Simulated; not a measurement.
# Magnetic state of LiCuO2 from several starts

Does LiCuO2 prefer parallel or opposed moments?

Calculated with an electronic-structure code; PBEsol with U = 4.8 eV on Cu d; plane-wave spin-polarised DFT, collinear, default PAW files, self-consistent single point.

## (1) Set-up

The structure is trigonal, space group R-3m (No. 166). The conventional cell has a = 2.944 Å, b = 2.944 Å, c = 14.336 Å, α = 90.00°, β = 90.00°, γ = 120.00°. Nearest to Li lie 6 O at 2.13 Å. Nearest to Cu lie 6 O at 2.03 Å. Nearest to O lie 3 Cu at 2.03 Å and 3 Li at 2.13 Å. Farther neighbours and most contacts between anions are not listed.

Structure file:

```cif
data_structure
_symmetry_space_group_name_H-M 'P 1'
_symmetry_Int_Tables_number 1
_cell_length_a 5.0718
_cell_length_b 5.0718
_cell_length_c 5.0718
_cell_angle_alpha 33.740
_cell_angle_beta 33.740
_cell_angle_gamma 33.740
_cell_volume 35.86
loop_
_atom_site_label
_atom_site_type_symbol
_atom_site_fract_x
_atom_site_fract_y
_atom_site_fract_z
_atom_site_occupancy
Li1 Li 0.50000 0.50000 0.50000 1
Cu2 Cu 0.00000 0.00000 0.00000 1
O3 O 0.74363 0.74363 0.74363 1
O4 O 0.25637 0.25637 0.25637 1
```

## (2) Start 1: ferro +

The density is converged from the given moments; the state reached depends on that start.

All moments start parallel, the simplest order.

The input, input.yaml:

```yaml
crystal:
  lattice:
    - [1.4718471383, 0.8497713415, 4.7785718475]
    - [-1.4718471383, 0.8497713415, 4.7785718475]
    - [0.0, -1.6995426831, 4.7785718475]
  atoms:
    - { symbol: Li, position: [0.5, 0.5, 0.5] }
    - { symbol: Cu, position: [0.0, 0.0, 0.0], spin: 1.0 }
    - { symbol: O, position: [0.743626, 0.743626, 0.743626] }
    - { symbol: O, position: [0.256374, 0.256374, 0.256374] }
magnetization:
  spin_polarized: true
kpoints:
  mp_grid: { grid: [12, 12, 12] }
hamiltonian:
  xc: pbesol
  hubbard: { sites: [{ species: Cu, l: d, u_eff: 4.8 }] }
scf:
  occupations: { method: fermi_dirac, width: 0.1 }
checkpoint:
  write: ground.run
  compress: false
  write_wavefunctions: false
  write_every: 100000
output:
  write_density: true
  write_potential: true
  elf: true
  volumetric_format: npy
```

On the command line:

```console
$ dft run input.yaml --threads 2 --pin off --max-ram 5120MiB --backend cpu --events-out ev --progress --plain --runs-dir out
```

Numbers of over 12 decimals in the logs are rounded to 6 here.

What it wrote:

```text
basis.fft_grid_basis auto: the FFT boxes are laid along the combinations [[1, -1, 0], [0, 1, 0], [0, -1, 1]] of the cell's own vectors, 2.944, 5.072 and 2.944 Å long. The dense box has 20×36×20 points. Along the cell's own vectors, as sized, it would have 36×36×36, 3.24 times as many. Of the 12 symmetry operations that the crystal satisfies within crystal.symmetry.tolerance (time reversal apart; of a slab, those that [...]
Li: projections on atomic orbitals take those of the free atom 1s2 2s1, of charge +0.00 (hamiltonian.pseudopotentials.projection_atoms); the dataset's partial waves leave at most 8.9e-11 of an orbital's norm unspanned inside its sphere
Cu: projections on atomic orbitals take those of the free atom [Ne] 3s2 3p6 3d10 4s1, of charge +0.00 (hamiltonian.pseudopotentials.projection_atoms); the dataset's partial waves leave at most 2.0e-6 of an orbital's norm unspanned inside its sphere
O: projections on atomic orbitals take those of the free atom [He] 2s2 2p4, of charge +0.00 (hamiltonian.pseudopotentials.projection_atoms); the dataset's partial waves leave at most 1.9e-8 of an orbital's norm unspanned inside its sphere
Engine: dft, aarch64-unknown-linux-gnu
Pseudopotentials: kind: paw
Pseudopotential: Li, paw, valence charge 3, recommended cutoff 420 eV (normal), Li.paw
Pseudopotential: Cu, paw, valence charge 19, recommended cutoff 420 eV (normal), Cu.paw
Pseudopotential: O, paw, valence charge 6, recommended cutoff 420 eV (normal), O.paw
Functional definition: PBEsol
  exchange = pbesol_x
  correlation = pbesol_c
Crystal: 4 atoms, lattice volume = 35.860 Å³
Basis set: ecut = 420 eV, 681 PW (Γ), FFT grids on a1−a2, a2, −a2+a3
Bands: 22, of which v1, the nominal top of the filled ones, is band 17 counted from 1 (16 counted from 0)
Symmetry: 12 space group operations
Space group: R-3m (ITA 166), of the structure as read, at distance tolerance 3.3e-5 Å
Magnetic group: BNS 166.97 (UNI 1327), of the structure as read, at distance tolerance 3.3e-5 Å
k-points: 189 of 1728
Non-local potential: Li, projectors of the file, l = 0: 3, l = 1: 2, l = 2: 1
Non-local potential: Cu, projectors of the file, l = 0: 3, l = 1: 2, l = 2: 3, l = 3: 1
Non-local potential: O, projectors of the file, l = 0: 2, l = 1: 2, l = 2: 1
PAW form: soft (Blöchl's): semilocal exchange-correlation on the pseudo side does not see the compensation charge
PAW frozen core: Cu, regenerated for the run's functional, and the local potential with it (the file was generated under x = pbe(κ = 0.804, μ = 0.219515), c = pbe(β = 0.066725))
PAW frozen core: O, regenerated for the run's functional, and the local potential with it (the file was generated under x = pbe(κ = 0.804, μ = 0.219515), c = pbe(β = 0.066725))
PAW one-centre angular grid: Li, 110 points (default); XC on 64 Gauss nodes
PAW one-centre angular grid: Cu, 590 points (default); XC on 64 Gauss nodes
PAW one-centre angular grid: O, 110 points (default); XC on 64 Gauss nodes
Initial density: superposition of atomic densities (chi_scale 0.1, normalization cell, long waves kept (reshape's long-wave potential 0.14 eV rms))
Starting moments: Σ|m| = 1 μB on 1 of 4 sites
Initial wavefunctions: pseudopotential atomic-orbital guess
Functional: x = pbesol(κ = 0.804, μ = 0.123457), c = pbesol(β = 0.046)
SCF iter   1: F=—  HF=-7911.401074 eV  |F-HF|=—  |Δ(HF+E_count)|=         —  Δρ=1.37e-1 (↑3.12e-2 ↓1.37e-1)  dr2=5.13e0  dr2_m=1.54e0  M=0.414 μB ∫|m|=0.421 μB  β_m=0.30  ethr=3.10e-3  ⟨swp⟩=4.4  Hψ=30798  notcnv=0
preconditioner: auto → Kerker (q_TF=auto, 2.704 Å⁻¹)  [metal: Δε(μ)=0.002 eV  Ē_g=14.783 eV  σ=0.100 eV  W_gap=0.00  n_scr=16 (ndim 8)  ℏωp=30.4 eV  f_vac=0.000  D(μ)=3.46/eV (n_scr^D=36)]
spin=Collinear: Kerker preconditioning applied to the charge; magnetization (m = ρ↑ − ρ↓) channel mixes plain (no charge-response kernel on spin).
SCF iter   2: F=—  HF=-7910.647543 eV  |F-HF|=—  |Δ(HF+E_count)|=   7.54e-1  Δρ=3.51e-2 (↑3.51e-2 ↓2.87e-2)  dr2=1.35e-1  dr2_m=2.53e-1  M=0.880 μB ∫|m|=0.884 μB  β_m=0.30  ethr=3.10e-3  ⟨swp⟩=2.0  Hψ=18107  notcnv=0
SCF iter   3: F=—  HF=-7910.801845 eV  |F-HF|=—  |Δ(HF+E_count)|=   1.54e-1  Δρ=2.34e-2 (↑2.15e-2 ↓2.34e-2)  dr2=6.69e-2  dr2_m=1.29e-1  M=1.044 μB ∫|m|=1.051 μB  β_m=0.30  ethr=3.96e-4  ⟨swp⟩=2.0  Hψ=18222  notcnv=0
SCF iter   4: F=—  HF=-7911.074514 eV  |F-HF|=—  |Δ(HF+E_count)|=   2.73e-1  Δρ=2.32e-2 (↑2.24e-2 ↓2.32e-2)  dr2=1.66e-1  dr2_m=1.31e-1  M=1.347 μB ∫|m|=1.356 μB  β_m=1.00  ethr=1.97e-4  ⟨swp⟩=2.0  Hψ=16730  notcnv=0
SCF iter   5: F=—  HF=-7911.180924 eV  |F-HF|=—  |Δ(HF+E_count)|=   1.06e-1  Δρ=2.27e-2 (↑1.38e-2 ↓2.27e-2)  dr2=1.12e-1  dr2_m=9.28e-2  M=1.690 μB ∫|m|=1.718 μB  β_m=1.00  ethr=1.97e-4  ⟨swp⟩=2.0  Hψ=17445  notcnv=0
SCF iter   6: F=—  HF=-7911.201586 eV  |F-HF|=—  |Δ(HF+E_count)|=   2.07e-2  Δρ=1.21e-2 (↑5.64e-3 ↓1.21e-2)  dr2=3.56e-2  dr2_m=1.39e-2  M=1.798 μB ∫|m|=1.842 μB  β_m=0.30  ethr=1.97e-4  ⟨swp⟩=2.3  Hψ=15691  notcnv=0
SCF iter   7: F=—  HF=-7911.268983 eV  |F-HF|=—  |Δ(HF+E_count)|=   6.74e-2  Δρ=8.23e-3 (↑8.23e-3 ↓6.71e-3)  dr2=2.88e-3  dr2_m=1.80e-2  M=1.874 μB ∫|m|=1.923 μB  β_m=1.00  ethr=1.05e-4  ⟨swp⟩=2.0  Hψ=15076  notcnv=0
SCF iter   8: F=—  HF=-7911.300824 eV  |F-HF|=—  |Δ(HF+E_count)|=   3.18e-2  Δρ=4.05e-3 (↑4.05e-3 ↓2.70e-3)  dr2=3.81e-3  dr2_m=2.19e-3  M=1.918 μB ∫|m|=1.978 μB  β_m=1.00  ethr=8.46e-6  ⟨swp⟩=2.0  Hψ=12511  notcnv=0
SCF iter   9: F=—  HF=-7911.327164 eV  |F-HF|=—  |Δ(HF+E_count)|=   2.63e-2  Δρ=6.46e-3 (↑3.53e-3 ↓6.46e-3)  dr2=2.69e-2  dr2_m=1.10e-3  M=1.931 μB ∫|m|=1.998 μB  β_m=0.30  ethr=8.46e-6  ⟨swp⟩=2.0  Hψ=14962  notcnv=0
Mixer restart at iter 9: flushing history
spin-set hold released at iteration 9 (site moments contracting): the magnetisation degrees of freedom join the quasi-Newton model from the next iteration; the mixer history was flushed
SCF iter  10: F=—  HF=-7911.339542 eV  |F-HF|=—  |Δ(HF+E_count)|=   1.24e-2  Δρ=4.79e-3 (↑2.59e-3 ↓4.79e-3)  dr2=1.93e-3  dr2_m=4.05e-3  M=1.952 μB ∫|m|=2.023 μB  β_m=0.45  ethr=8.46e-6  ⟨swp⟩=2.0  Hψ=16717  notcnv=0
SCF iter  11: F=—  HF=-7911.352866 eV  |F-HF|=—  |Δ(HF+E_count)|=   1.33e-2  Δρ=3.49e-3 (↑2.79e-3 ↓3.49e-3)  dr2=7.59e-4  dr2_m=3.12e-3  M=1.963 μB ∫|m|=2.036 μB  β_m=0.43  ethr=5.69e-6  ⟨swp⟩=2.0  Hψ=15480  notcnv=0
SCF iter  12: F=—  HF=-7911.363276 eV  |F-HF|=—  |Δ(HF+E_count)|=   1.04e-2  Δρ=6.59e-3 (↑7.18e-4 ↓6.59e-3)  dr2=1.19e-2  dr2_m=4.00e-3  M=1.975 μB ∫|m|=2.053 μB  β_m=0.66  ethr=2.23e-6  ⟨swp⟩=2.2  Hψ=14530  notcnv=0
SCF iter  13: F=—  HF=-7911.363889 eV  |F-HF|=—  |Δ(HF+E_count)|=   6.13e-4  Δρ=3.95e-4 (↑3.60e-4 ↓3.95e-4)  dr2=4.97e-4  dr2_m=6.64e-6  M=1.979 μB ∫|m|=2.060 μB  β_m=0.71  ethr=2.23e-6  ⟨swp⟩=2.0  Hψ=15176  notcnv=0
SCF iter  14: F=—  HF=-7911.363893 eV  |F-HF|=—  |Δ(HF+E_count)|=   3.77e-6  Δρ=5.90e-4 (↑1.72e-4 ↓5.90e-4)  dr2=1.19e-4  dr2_m=2.99e-5  M=1.978 μB ∫|m|=2.060 μB  β_m=0.85  ethr=1.46e-6  ⟨swp⟩=2.2  Hψ=12612  notcnv=0
SCF iter  15: F=—  HF=-7911.363919 eV  |F-HF|=—  |Δ(HF+E_count)|=   2.62e-5  Δρ=1.16e-4 (↑7.63e-5 ↓1.16e-4)  dr2=2.02e-5  dr2_m=1.45e-6  M=1.978 μB ∫|m|=2.060 μB  β_m=0.86  ethr=3.50e-7  ⟨swp⟩=2.1  Hψ=11924  notcnv=0
SCF iter  16: F=—  HF=-7911.363922 eV  |F-HF|=—  |Δ(HF+E_count)|=   2.95e-6  Δρ=1.60e-4 (↑3.17e-5 ↓1.60e-4)  dr2=1.50e-5  dr2_m=1.61e-6  M=1.978 μB ∫|m|=2.060 μB  β_m=0.93  ethr=5.93e-8  ⟨swp⟩=2.0  Hψ=11765  notcnv=0
SCF iter  17: F=-7911.363920 eV  HF=-7911.363920 eV  |F-HF|=1.34e-8  |Δ(HF+E_count)|=   2.26e-6  Δρ=7.63e-6 (↑6.38e-6 ↓7.63e-6)  dr2=7.76e-8  dr2_m=3.22e-9  M=1.978 μB ∫|m|=2.060 μB  ethr=2.94e-10  ⟨swp⟩=2.3  Hψ=24879  notcnv=0
SCF 1 converged in 17 iterations: F = -7911.363920 eV  dr2 = 7.76e-8
  greatest PAW one-centre occupation: 1.000 electrons in one spin orbital (limit 2), on the Cu atom at site 1 (counted from 0), in its partial waves of l = 0
SCF converged after 17 iterations
Magnetization: 1.9783 μB (17.9892 up, 16.0108 down)
Absolute magnetization: 2.0570 μB (∫|ρ↑−ρ↓|, with the PAW one-centre terms)
Spin contamination: 0.0047 ħ² per cell (⟨S²⟩ above its minimum at these occupations)
Per-site moments (μB) at R_I (Å): [(0.015546, 0.879147), (0.841308, 0.835824), (0.520110, 0.835824), (0.520110, 0.835824)]
Free energy (F): -7911.363920 eV
Harris-Foulkes:  -7911.363920 eV  (|F-HF|=1.34e-8)
Internal energy: -7911.353681 eV  (E = F + TS)
E sigma→0 (E₀):  -7911.358801 eV
Entropy (-TS):   -0.010239 eV (-2.560 meV/atom)
Fermi energy:    8.145594 eV
--- Per-component energies (eV) ---
  E_band       = -594.593019
  E_kinetic    = 664.308798
  E_local      = -6216.422898  (includes V_loc(G=0)·N_el)
  E_nonlocal   = 449.276905
  E_hartree    = 2679.621444
  E_xc         = -244.271246
  E_vxc        = -314.752102  (∫ρ·V_xc dr)
  E_hubbard    = 1.197081  (on-site DFT+U / exact-exchange correction)
  E_vhub       = -19.729280  (the Hubbard potential's part of the band-sum identity)
  E_paw        = -1942.083461  (= ΣΔE_a)
  E_vpaw       = -516.518528  (= ΣTr[D̂ρ^β])
  E_aug_tail   = 0.005086  (compensation charges beyond the density's cutoff)
  E_ewald      = -3303.262168
  E_core_change = 0.276778  (= ΣΔE_core)
  E_smearing   = -0.010239  (= −TS)
  E_closure    = 0.000000  (closes the sum)
  Σ components = -7911.363920   (vs F -7911.363920, Δ=0.00e0)
--- Band table (eV; the first three rows and the last of 378) ---
  k-point 0 ↑: bands = [... 13 lower, 6.7061, 6.7061, 6.7792, 7.8647, 7.8647, 12.8872, 15.5727, 20.8320, ... 1 higher]
  k-point 1 ↑: bands = [... 13 lower, 6.4787, 6.6845, 6.7973, 7.6015, 7.8103, 13.2054, 15.9308, 20.7529, ... 1 higher]
  k-point 2 ↑: bands = [... 13 lower, 5.9806, 6.5895, 6.6291, 7.1820, 7.6902, 14.0039, 16.8027, 20.5236, ... 1 higher]
  k-point 188 ↓: bands = [... 13 lower, 6.0932, 7.5245, 7.5245, 9.4994, 9.4994, 14.5323, 16.1122, 21.2262, ... 1 higher]
Occupation matrices written to <dir>
```

It took 14 s on 2 threads of Arm Neoverse V2, shared host; peak memory 0.54 GiB.

In the SCF lines HF is the Harris–Foulkes energy and dr2 the Hartree energy of the density residual, in eV; the loop may stop once dr2 is under the threshold and the program's other checks hold. Hψ counts applications of the Hamiltonian.

Site moment by atom:

| atom | site moment (μB) |
| --- | --- |
| Li1 | 0.016 |
| Cu2 | 0.841 |
| O3 | 0.520 |
| O4 | 0.520 |

The run ends ferromagnetic, with moments up to 0.841 μB.

Spin density in the ac plane of the conventional cell at fractional y = 0.000, with atoms of Li and Cu and O within 0.2 Å of it.

Ten even steps from '_' (0.0 e/Å³) to '@' (2.2 e/Å³), each cell a mean:
```
++--..__________________..==
____________________________
____________________________
____________________________
____________________________
::....__________________....
--::..__________________..::
____________________________
____________________________
____________________________
____________________________
____________________________
____________________________
____________________________
____________________________
____________________________
____________________________
--::..__________________..--
....______________________..
____________________________
____________________________
____________________________
____________________________
@@**::__________________::##
```
Columns run along a (2.9 Å), rows up along c (14.3 Å), edges of the conventional cell, whose origin can differ from the input's. Atoms in or near the plane, at fractional coordinates: Li at (0.00, 0.50), Cu at (0.00, 0.00), O at (0.00, 0.74), O at (0.00, 0.26).

Valence density in the ac plane of the conventional cell at fractional y = 0.000, with atoms of Li and Cu and O within 0.2 Å of it. It is the smooth field of the valence electrons, not physical close to the nuclei.

Ten steps, logarithmic in the rise over the least value, from '0' (0 e/Å³) to '9' (40 e/Å³), each cell a mean:
```
87531100011368
11111111111111
00000011100000
00000000000000
11100000000011
55421000001345
55421100011345
11111111111111
00000111110000
00000111110000
00000011100000
54200000000135
43200000000024
00000111110000
00000111110000
00000111110000
32211111111122
65431000012345
44321000001234
00000000000000
00000000000000
00000111110000
33211111111123
99641100012479
```
Columns run along a (2.9 Å), rows up along c (14.3 Å), edges of the conventional cell, whose origin can differ from the input's. Atoms in or near the plane, at fractional coordinates: Li at (0.00, 0.50), Cu at (0.00, 0.00), O at (0.00, 0.74), O at (0.00, 0.26).

ELF in the ac plane of the conventional cell at fractional y = 0.000, with atoms of Li and Cu and O within 0.2 Å of it. It is the smooth field of the valence electrons, not physical close to the nuclei.

Values, 24 rows by 14 columns, each cell a mean:
```
0.53 0.45 0.30 0.19 0.16 0.20 0.25 0.26 0.23 0.17 0.15 0.20 0.32 0.48
0.16 0.14 0.14 0.18 0.32 0.47 0.58 0.61 0.57 0.45 0.26 0.16 0.13 0.14
0.06 0.06 0.09 0.17 0.30 0.43 0.51 0.53 0.50 0.41 0.26 0.13 0.08 0.06
0.11 0.10 0.08 0.06 0.07 0.08 0.09 0.09 0.09 0.08 0.06 0.07 0.09 0.11
0.67 0.64 0.57 0.42 0.23 0.09 0.03 0.02 0.04 0.12 0.28 0.46 0.58 0.65
0.65 0.72 0.80 0.77 0.58 0.32 0.12 0.07 0.15 0.37 0.65 0.79 0.78 0.70
0.56 0.66 0.74 0.70 0.48 0.26 0.14 0.11 0.14 0.28 0.55 0.73 0.74 0.64
0.50 0.47 0.39 0.26 0.17 0.14 0.14 0.15 0.14 0.13 0.17 0.29 0.41 0.48
0.08 0.08 0.09 0.11 0.14 0.17 0.19 0.20 0.19 0.17 0.14 0.10 0.09 0.08
0.03 0.05 0.09 0.19 0.33 0.45 0.53 0.56 0.52 0.43 0.30 0.16 0.08 0.04
0.13 0.09 0.06 0.13 0.29 0.44 0.52 0.55 0.51 0.41 0.26 0.12 0.08 0.11
0.85 0.76 0.46 0.08 0.05 0.10 0.14 0.15 0.14 0.10 0.05 0.18 0.54 0.80
0.67 0.57 0.31 0.09 0.10 0.18 0.24 0.25 0.23 0.16 0.08 0.09 0.35 0.59
0.05 0.05 0.08 0.19 0.35 0.49 0.58 0.61 0.57 0.47 0.30 0.13 0.06 0.04
0.04 0.05 0.09 0.17 0.28 0.37 0.44 0.46 0.43 0.36 0.25 0.14 0.08 0.04
0.15 0.14 0.12 0.11 0.12 0.14 0.16 0.16 0.15 0.14 0.12 0.11 0.12 0.14
0.63 0.61 0.55 0.38 0.22 0.14 0.13 0.14 0.14 0.16 0.27 0.43 0.56 0.62
0.49 0.63 0.76 0.76 0.56 0.30 0.14 0.10 0.16 0.34 0.62 0.77 0.74 0.59
0.75 0.77 0.79 0.72 0.53 0.27 0.10 0.06 0.12 0.32 0.59 0.76 0.80 0.77
0.50 0.47 0.39 0.27 0.13 0.06 0.03 0.02 0.03 0.06 0.16 0.30 0.41 0.49
0.06 0.06 0.06 0.07 0.11 0.15 0.18 0.18 0.18 0.15 0.10 0.06 0.05 0.06
0.08 0.08 0.10 0.18 0.35 0.50 0.59 0.62 0.58 0.47 0.31 0.17 0.10 0.08
0.21 0.19 0.15 0.16 0.25 0.40 0.50 0.54 0.49 0.38 0.23 0.16 0.16 0.20
0.70 0.58 0.37 0.21 0.14 0.14 0.16 0.18 0.16 0.14 0.16 0.24 0.41 0.61
```
Columns run along a (2.9 Å), rows up along c (14.3 Å), edges of the conventional cell, whose origin can differ from the input's. Atoms in or near the plane, at fractional coordinates: Li at (0.00, 0.50), Cu at (0.00, 0.00), O at (0.00, 0.74), O at (0.00, 0.26).

(Part 1 of 2 ends here.)

[Logs and program files are shortened in this print: banners, set-up blocks, solver, clock and traceback lines can be left out without a mark of their own.]

[Logs are printed without paths, hosts, clocks, repeated set-up lines and the standing remarks that a program may print on its own settings, such as how far it seeks lower states.]

[Hosts, paths, dates, database ids (printed as entryN), source tags and the programs' standing remarks are cut or masked in the printed files.]

[Where a cell is said to come from a database of computed structures, the database is the Materials Project.]
